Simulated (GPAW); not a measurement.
# CdS (Greenockite): optical spectrum from first principles

Wanted: where CdS (Greenockite) starts to absorb, how strongly, and its refractive index. The cell comes from an older database entry, whose edges can differ from later determinations, mostly by under a per cent.

Program: GPAW 26.7.0. Level of theory: DFT, LDA, plane-wave PAW (GPAW data sets), scalar-relativistic, RPA, optical limit. Results are calculated unless marked as measured.

This is a report of a sequence of runs, with most program output left out.

The database entry behind the starting cell differs from later determinations by our own check (about 0.35 % long), so it need not match the best structure at ambient conditions.

**1. The structure**

It takes space group P6_3mc (No. 186, hexagonal). The conventional cell has a = 4.150 Å, b = 4.150 Å, c = 6.737 Å, α = 90.00°, β = 90.00°, γ = 120.00°. Cd has 4 S at 2.53 to 2.54 Å nearest. Nearest to S lie 4 Cd at 2.53 to 2.54 Å. Farther neighbours and most contacts between anions are not listed.

**2. Ground state**

The self-consistent density comes first; it also tells whether there is a gap, which decides the occupations and the need for a Drude term.

This step: DFT, LDA, plane-wave PAW (GPAW data sets), scalar-relativistic, ground state (GPAW 26.7.0).

gs.py reads:

```python
from ase import Atoms
from ase.dft.bandgap import bandgap
from gpaw import GPAW, PW, FermiDirac

atoms = Atoms(['Cd', 'Cd', 'S', 'S'],
              cell=[[4.149999999997, 0.000000000000, 0.000000000000],
                    [-2.074999999998, 3.594005425703, 0.000000000000],
                    [0.000000000000, 0.000000000000, 6.737000000000]],
              scaled_positions=[[0.666666666667, 0.333333333333, 0.500000000000],
                                [0.333333333333, 0.666666666667, 0.000000000000],
                                [0.666666666667, 0.333333333333, 0.875000000000],
                                [0.333333333333, 0.666666666667, 0.375000000000]],
              pbc=[True, True, True])
atoms.calc = GPAW(mode=PW(500), xc='LDA', kpts={'size': (6, 6, 4), 'gamma': True},
                  occupations=FermiDirac(0.05), maxiter=150, txt='gs.txt')
print('energy (eV)', atoms.get_potential_energy())
print('Fermi level (eV)', atoms.calc.get_fermi_level())
print('valence electrons', atoms.calc.get_number_of_electrons())
print('gap (eV)', bandgap(atoms.calc, output=None)[0])
print('direct gap (eV)', bandgap(atoms.calc, direct=True, output=None)[0])
atoms.calc.write('gs.gpw')
```

Run with:

```console
> OMP_NUM_THREADS=1 python gs.py
```

It took 23 s on 1 thread of Arm Neoverse V2, shared host; peak memory 0.18 GiB.

Read-outs, printed or worked out from the files:

- energy: -15.18 eV
- Fermi energy: 3.664 eV
- gap on the k-mesh: 0.8943 eV
- direct gap on the mesh: 0.8943 eV
- electrons: 36

There is a gap, 0.89 eV on this mesh (points off the mesh can give less), so no carriers' term is needed.

**3. Bands for the response**

The response needs many more empty bands than the density does.

This step: DFT, LDA, plane-wave PAW (GPAW data sets), scalar-relativistic, bands at fixed density (GPAW 26.7.0).

nscf.py reads:

```python
from ase.dft.bandgap import bandgap
from gpaw import GPAW, FermiDirac

calc = GPAW('gs.gpw').fixed_density(kpts={'size': (12, 12, 6), 'gamma': True}, nbands=72, convergence={'bands': 66},
                                    occupations=FermiDirac(0.001), txt='nscf.txt')
print('gap (eV)', bandgap(calc, output=None)[0])
print('direct gap (eV)', bandgap(calc, direct=True, output=None)[0])
print('top band over the Fermi level (eV)', min(calc.get_eigenvalues(kpt=k)[65] for k in range(len(calc.get_ibz_k_points()))) - calc.get_fermi_level())
calc.write('full.gpw', mode='all')
```

Run with:

```console
> OMP_NUM_THREADS=1 python nscf.py
```

Wall time 12 min (1 thread); peak memory 0.52 GiB.

**4. Dielectric function, RPA**

Transitions between filled and empty bands, summed over the zone, give the optical response, so mesh, band count and broadening shape it.

The induced potential is part of this response.

This step: DFT, LDA, plane-wave PAW (GPAW data sets), scalar-relativistic, RPA, optical limit (GPAW 26.7.0).

df.py reads:

```python
from gpaw.response.df import DielectricFunction

df = DielectricFunction('full.gpw', frequencies={'type': 'nonlinear', 'domega0': 0.03, 'omega2': 8},
                        ecut=50,
                        eta=0.15,
                        nbands=66,
                        txt='df.txt')
for direction in ['x', 'z']:
    df.get_dielectric_function(xc='RPA', direction=direction, filename=f'df_{direction}.csv')
```

Run with:

```console
> OMP_NUM_THREADS=1 python df.py
```

It took 68 s on 1 thread; peak memory 0.46 GiB.

Numbers from this step:

* electronic dielectric constant ε∞, mean over x, y and z (by symmetry where fewer were run): 6.434
* centre of weight of the strongest loss peak in the window: 16.39 eV

Some rows of df_x.csv (energy; Re and Im without local fields; Re and Im with them):

```text
0.000000, 7.068173, 0.000000, 6.397773, -0.000000
0.651243, 7.506993, 0.396790, 6.828148, 0.394065
1.347938, 7.695120, 1.306472, 6.972982, 1.292360
2.095014, 6.793689, 1.695130, 5.973970, 1.671599
2.898142, 7.657810, 2.266660, 6.661403, 2.140491
3.763875, 7.599080, 5.690093, 6.591512, 5.165754
4.699832, 4.388308, 5.876278, 3.258831, 5.287770
5.714917, 3.834643, 6.102281, 2.439847, 4.733578
6.819608, 0.229978, 7.021121, 0.728200, 5.003957
8.026317, -2.678367, 5.059003, -0.650354, 4.859879
9.349861, -1.545642, 2.337803, -0.891659, 2.389406
10.808071, -0.909465, 1.715142, -0.369565, 1.660337
12.422601, -0.342644, 1.028407, -0.147080, 1.069689
14.220012, -0.182744, 0.878435, 0.079307, 0.869652
16.233242, 0.071082, 0.539607, 0.323834, 0.549496
18.503643, 0.356344, 0.370451, 0.470545, 0.473522
21.083856, 0.429527, 0.308960, 0.535414, 0.403555
24.041937, 0.519099, 0.199364, 0.595988, 0.298832
27.467452, 0.633210, 0.155294, 0.628594, 0.248878
```

The Im ε has structure finer than the step of the table below, so its rows give means over 1 eV, whole bins alone (the curve runs from 0 to 29.5 eV). Peaks (eV: height): E ∥ x 4.5: 6.15, 5.1: 5.96, 6.6: 5.69; E ∥ z 1.5: 2.38, 4.6: 7.48, 5.2: 7.35, 6.5: 5.69, 7.9: 5.51.

Sum at mesh points, not converged in k; values under the direct gap are tails of Lorentzian lines. The Im ε by photon energy; means over each step:

```tsv
photon energy (eV)	E ∥ x	E ∥ z
1	0.907	0.984
2	1.77	1.84
3	2.70	2.52
4	5.13	5.42
5	5.42	6.42
6	4.96	4.26
7	4.90	4.94
8	4.52	4.76
9	2.73	2.54
10	1.85	1.95
11	1.53	1.49
12	1.17	1.06
13	0.889	0.915
14	0.860	1.00
15	0.685	0.743
16	0.562	0.560
17	0.529	0.472
18	0.480	0.421
19	0.471	0.463
20	0.425	0.445
21	0.406	0.389
22	0.362	0.363
23	0.319	0.321
24	0.298	0.299
25	0.290	0.294
26	0.289	0.277
27	0.255	0.222
28	0.220	0.201
```

The reflectivity at normal incidence has structure finer than the step of the table below, so its rows give means over 1 eV, whole bins alone (the curve runs from 0 to 29.5 eV). Peaks (eV: height): E ∥ x 4.5: 27.3, 8.2: 36.1; E ∥ z 5.3: 35.5, 8.6: 38.9, 14.5: 18.2.

Sum at mesh points, not converged in k. The reflectivity at normal incidence by photon energy; means over each step:

```tsv
photon energy (eV)	E ∥ x (%)	E ∥ z (%)
1	19.8	20.4
2	19.6	19.8
3	21.6	21.0
4	25.7	27.7
5	25.3	30.4
6	24.3	21.3
7	26.8	26.6
8	32.7	33.7
9	32.3	34.2
10	28.6	28.1
11	24.5	26.8
12	23.1	23.1
13	18.4	15.2
14	13.7	13.5
15	13.7	16.4
16	9.32	12.1
17	7.01	8.02
18	5.62	5.31
19	4.73	4.27
20	4.28	4.42
21	3.71	3.96
22	3.36	3.15
23	2.76	3.02
24	2.31	2.30
25	1.93	2.18
26	2.00	2.08
27	1.81	1.87
28	1.56	1.35
```

The Im ε, E ∥ x has structure finer than the step of the table below, so its rows give means over 1 eV, whole bins alone (the curve runs from 0 to 29.5 eV). Peaks (eV: height): without local fields 4.5: 6.80, 5.1: 6.93, 6.5: 8.48; with local fields 4.5: 6.15, 5.1: 5.96, 6.6: 5.69.

Sum at mesh points, not converged in k; values under the direct gap are tails of Lorentzian lines. Im ε, E ∥ x against photon energy; means over each step:

```tsv
photon energy (eV)	without local fields	with local fields
1	0.912	0.907
2	1.80	1.77
3	2.87	2.70
4	5.66	5.13
5	6.26	5.42
6	6.94	4.96
7	7.18	4.90
8	5.13	4.52
9	2.74	2.73
10	1.88	1.85
11	1.56	1.53
12	1.06	1.17
13	0.908	0.889
14	0.915	0.860
15	0.693	0.685
16	0.570	0.562
17	0.494	0.529
18	0.380	0.480
19	0.418	0.471
20	0.366	0.425
21	0.308	0.406
22	0.283	0.362
23	0.234	0.319
24	0.203	0.298
25	0.183	0.290
26	0.176	0.289
27	0.166	0.255
28	0.153	0.220
```

The loss function −Im 1/ε at q → 0 has structure finer than the step of the table below, so its rows give means over 1 eV, whole bins alone (the curve runs from 0 to 29.5 eV). Peaks (eV: height): E ∥ x 13.5: 1.24, 15.1: 1.53; E ∥ z 12.3: 1.17, 16.1: 1.66.

Sum at mesh points, not converged in k; values under the direct gap are tails of Lorentzian lines. Table of loss function −Im 1/ε at q → 0 by energy loss; means over each step:

```tsv
energy loss (eV)	E ∥ x	E ∥ z
1	0.0199	0.0201
2	0.0412	0.0420
3	0.0529	0.0525
4	0.0846	0.0684
5	0.137	0.144
6	0.166	0.182
7	0.197	0.193
8	0.216	0.201
9	0.333	0.344
10	0.493	0.476
11	0.623	0.620
12	0.826	0.916
13	1.12	1.08
14	1.13	0.960
15	1.41	1.35
16	1.41	1.60
17	1.25	1.43
18	1.14	1.14
19	1.03	0.964
20	0.987	0.999
21	0.908	0.949
22	0.855	0.821
23	0.745	0.786
24	0.658	0.658
25	0.589	0.635
26	0.602	0.607
27	0.544	0.519
28	0.468	0.415
```

At chosen wavelengths:

```tsv
wavelength (nm)	n x	k x	R (%) x	1/α x	n z	k z	R (%) z	1/α z
1064	2.56	0.141	19.3	601 nm	2.59	0.162	19.8	522 nm
800	2.51	0.327	19.2	195 nm	2.47	0.427	19.2	149 nm
633	2.49	0.415	19.4	122 nm	2.61	0.348	20.6	145 nm
532	2.57	0.366	20.2	116 nm	2.58	0.409	20.5	103 nm
308	2.57	1.023	25.5	24 nm	2.85	1.050	28.4	23 nm
248	2.29	1.198	25.3	16 nm	2.28	1.489	29.7	13 nm
193	2.01	1.304	25.3	12 nm	2.03	1.309	25.5	12 nm
```

Below the direct gap, k and the depth come from the tails of the Lorentzian lines, not from transitions.

Rows near the edge hang on the gap, which this functional as a rule makes too small, and phonon-assisted absorption is left out.

**5. Results**

```json
{
  "electronic dielectric constant ε∞, mean over x, y and z (by symmetry where fewer were run) (RPA)": "6.43",
  "centre of weight of the strongest loss peak in the window, first axis": "16.4 eV"
}
```

At this level (LDA, RPA) CdS has a mean ε∞ = 6.43 and n = 2.64 at 1550 nm (E ∥ x). On the mesh the gap is 0.89 eV and the least direct gap 0.89 eV. Local fields change the static value along x from 7.07 to 6.40 (-9 %). The static values by axis are 6.40 (x), 6.51 (z). Excitons and phonon-assisted transitions are missing; LDA gaps are as a rule too small, which pulls the onset down and ε∞ up. The curves end at 29 eV, about where the summed bands run out. In this version of GPAW the matrix elements of the optical limit are incomplete, which can lower ε − 1 by up to a tenth where first-row anions or d states rule, and shift it by more in d metals. The sum runs over mesh points 0.16 Å⁻¹ apart with no interpolation, so peaks are partly noise of the mesh; over so small a direct gap single mesh points weigh heavily, so ε∞, n and their changes from run to run can be far off.

[Machine, clock and banner lines and Python warnings are left out of the logs.]

[Logs are printed without paths, hosts, clocks, repeated set-up lines and the standing remarks that a program may print on its own settings, such as how far it seeks lower states.]

[Hosts, paths, dates, database ids (printed as entryN), source tags and the programs' standing remarks are cut or masked in the printed files.]
